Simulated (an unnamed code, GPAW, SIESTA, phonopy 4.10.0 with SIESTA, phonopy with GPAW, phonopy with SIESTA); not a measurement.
# MgS (Niningerite): zone-centre modes from displaced atoms, part 2 of 2

Wanted: relaxed cell and Γ modes of MgS (Niningerite), from more than one program.

unnamed code; DFT LDA, scalar-relativistic, plane waves, PAW (first level; the others are named where they enter).

So far, highest optical zone-centre mode (no LO-TO term) (cm⁻¹): step 5 (reference phonons by linear response, LDA) 252; step 8 (from forces to phonons, GPAW LDA (own cell)) 252.

### Step 11. Forces on displaced atoms, SIESTA LDA DZP (own cell)

forces.py reads:

```python
import os
import numpy as np
from ase.io import read, write
from ase.units import Rydberg
from ase.calculators.siesta import Siesta
from ase.calculators.siesta.parameters import Species
from glob import glob

def calculator(label):
    return Siesta(label='siesta', directory=label, command='mpirun -n 4 siesta < PREFIX.fdf > PREFIX.out', xc='PW92', basis_set='DZP',
                  energy_shift=0.005 * Rydberg, mesh_cutoff=800 * Rydberg, spin='non-polarized', pseudo_path=os.path.abspath('pseudo'), symlink_pseudos=True,
                  species=[Species(symbol=e, basis_set='DZP', pseudopotential=e + '.psml') for e in ['Mg', 'S']],
                  fdf_arguments={'kgrid.MonkhorstPack': ['8 0 0 0.0', '0 8 0 0.0', '0 0 8 0.0'], 'SCF.DM.Tolerance': 1e-6, 'MaxSCFIterations': 200, 'SCF.MustConverge': True,
                                 'ElectronicTemperature': '0.01 eV', 'SCF.Mixer.Weight': 0.2, 'SCF.Mixer.History': 8, 'Diag.ParallelOverK': True,
                                 'Grid.CellSampling': ['0.5 0.5 0.0', '0.5 0.0 0.5', '0.0 0.5 0.5']})

forces = []
for name in sorted(glob('POSCAR-*')):
    atoms = read(name, format='vasp')
    atoms.calc = calculator(name.replace('POSCAR', 'disp'))
    forces.append(atoms.get_forces())
    print(name, 'energy', round(atoms.get_potential_energy(), 6), 'eV  largest force', round(float(abs(forces[-1]).max()), 5), 'eV/A', flush=True)
np.save('forces.npy', np.array(forces))
```

POSCAR reads:

```
Mg S 
 1.0000000000000000
     0.0000000000000000    2.5898367000000007    2.5898367000000002
     2.5898367000000002    0.0000000000000000    2.5898367000000002
     2.5898367000000002    2.5898367000000002    0.0000000000000000
 Mg  S  
   1   1
Direct
  0.0000000000000000  0.0000000000000000 -0.0000000000000000
  0.4999999999999999  0.5000000000000000  0.5000000000000000
```

displace.py reads:

```python
import phonopy
from phonopy.interface.calculator import read_crystal_structure, write_supercells_with_displacements

cell, info = read_crystal_structure('POSCAR', interface_mode='vasp')
ph = phonopy.Phonopy(cell, supercell_matrix=[1, 1, 1], primitive_matrix='P')
ph.generate_displacements(distance=0.02)
write_supercells_with_displacements('vasp', ph.supercell, ph.supercells_with_displacements)
ph.save('phonopy_disp.yaml')
print(len(ph.supercells_with_displacements), 'displaced supercells of', len(ph.supercell), 'atoms')
```

Run with:

```console
$ python displace.py
$ python forces.py
```

Numbers from this step:

| Property | Result |
| --- | --- |
| net force left over, by displaced cell | 2.30e-4, 3.00e-5 eV/Å |

The largest force component is 0.054 eV/Å.

### Step 12. From forces to phonons, SIESTA LDA DZP (own cell)

phonons.py reads:

```python
import numpy as np
import phonopy

ph = phonopy.load('phonopy_disp.yaml', produce_fc=False, is_nac=False)
f = np.load('forces.npy')
ph.forces = f - f.mean(axis=1, keepdims=True)
ph.produce_force_constants()
ph.symmetrize_force_constants()
ph.run_qpoints([[0, 0, 0]])
print('THz', np.round(ph.qpoints.frequencies[0], 3))
ph.set_irreps([0, 0, 0], degeneracy_tolerance=0.05)
ph.show_irreps()
```

Run with:

```console
$ python phonons.py
```

Numbers from this step:

- highest optical zone-centre mode (no LO-TO term): 273.9 cm⁻¹
- lowest optical zone-centre mode: 273.9 cm⁻¹

No LO-TO term; unit eigenvectors of the mass-weighted matrix. The modes at Γ (shares of kinetic energy by element, %):

```
mode  frequency (cm⁻¹)  symmetry  Mg %  S %
   1               0.0       T1u    43   57
   2               0.0       T1u    43   57
   3               0.0       T1u    43   57
   4             273.9       T1u    57   43
   5             273.9       T1u    57   43
   6             273.9       T1u    57   43
```

The highest optical mode goes from 252 cm⁻¹ in the first level to 274 cm⁻¹, in a cell 3.0 % larger.

### Step 13. The two compared: unnamed-code LDA and SIESTA LDA DZP (own cell)

Worked out from the results:

| Item | Value |
| --- | --- |
| root-mean-square difference | 22 cm⁻¹ |
| largest difference | 22 cm⁻¹ |

Optical modes, paired by symmetry label. Frequencies side by side, by row:

```
q (reciprocal lattice)  mode  unnamed LDA (cm⁻¹)  SIESTA LDA DZP (own cell) (cm⁻¹)
                 0 0 0     4              251.9                             273.9
                 0 0 0     5              251.9                             273.9
                 0 0 0     6              251.9                             273.9
```

The largest difference on the solved modes is 22.0 cm⁻¹, 8.7 % of the first level's highest frequency, on a mode that goes from 252 to 274 cm⁻¹. With one functional a miss of this size is no scatter between programs: it points to the atomic-orbital basis or the pseudopotentials of the second run.

### Step 14. All levels side by side

Results are set side by side.

Optical modes at the zone centre, no LO-TO term. Levels:

```csv
level,volume (Å³/atom),highest (cm⁻¹),median (cm⁻¹),lowest optical (cm⁻¹),imaginary modes,CPU time (s)
unnamed-code LDA,16.87,251.9,251.9,251.9,0,43.1
GPAW LDA 600 (own cell),16.88,251.6,251.6,251.6,0,-
SIESTA LDA DZP (own cell),17.37,273.9,273.9,273.9,0,-
```

The highest mode spans 251.6 to 273.9 cm⁻¹ over the rows.

### Step 15. Outcome

```
space group after relaxation                                   : Fm-3m
volume per atom                                                : 16.9 Å³
gap on the k-mesh                                              : 2.65 eV
highest and lowest optical mode, unnamed-code LDA                    : 252 and 252 cm⁻¹
highest and lowest optical mode, GPAW LDA 600 (own cell)       : 252 and 252 cm⁻¹
highest and lowest optical mode, SIESTA LDA DZP (own cell)     : 274 and 274 cm⁻¹
highest optical zone-centre mode (no LO-TO term) (first level) : 251.9 cm⁻¹
```

With unnamed-code LDA the optical modes of MgS (Niningerite) at the zone centre lie at 252 cm⁻¹, so it is stable at Γ. Without the LO-TO term the highest polar mode is the transverse one. Each in its own relaxed cell, GPAW LDA 600 misses unnamed-code LDA by 0.11 %, and SIESTA LDA DZP, the farthest, misses it by 8.7 % of its highest frequency (root mean square). GPAW LDA 600 (own cell) and SIESTA LDA DZP (own cell) stand 8.8 % apart by the same measure. Where modes are paired by rank, a crossing of modes can hide larger changes than these shares show. No row of the table has an imaginary mode at the zone centre; other wavevectors were not solved. No LO-TO term was added to the displaced-cell results, so polar modes near Γ lack their splitting. These are harmonic frequencies at zero temperature: anharmonic shifts and linewidths and thermal expansion are left out.

[Host names and launcher messages were left out of these logs when they were recorded.]

[Logs are printed without paths, hosts, clocks, repeated set-up lines and the standing remarks that a program may print on its own settings, such as how far it seeks lower states.]

[Hosts, paths, dates, database ids (printed as entryN), source tags and the programs' standing remarks are cut or masked in the printed files.]
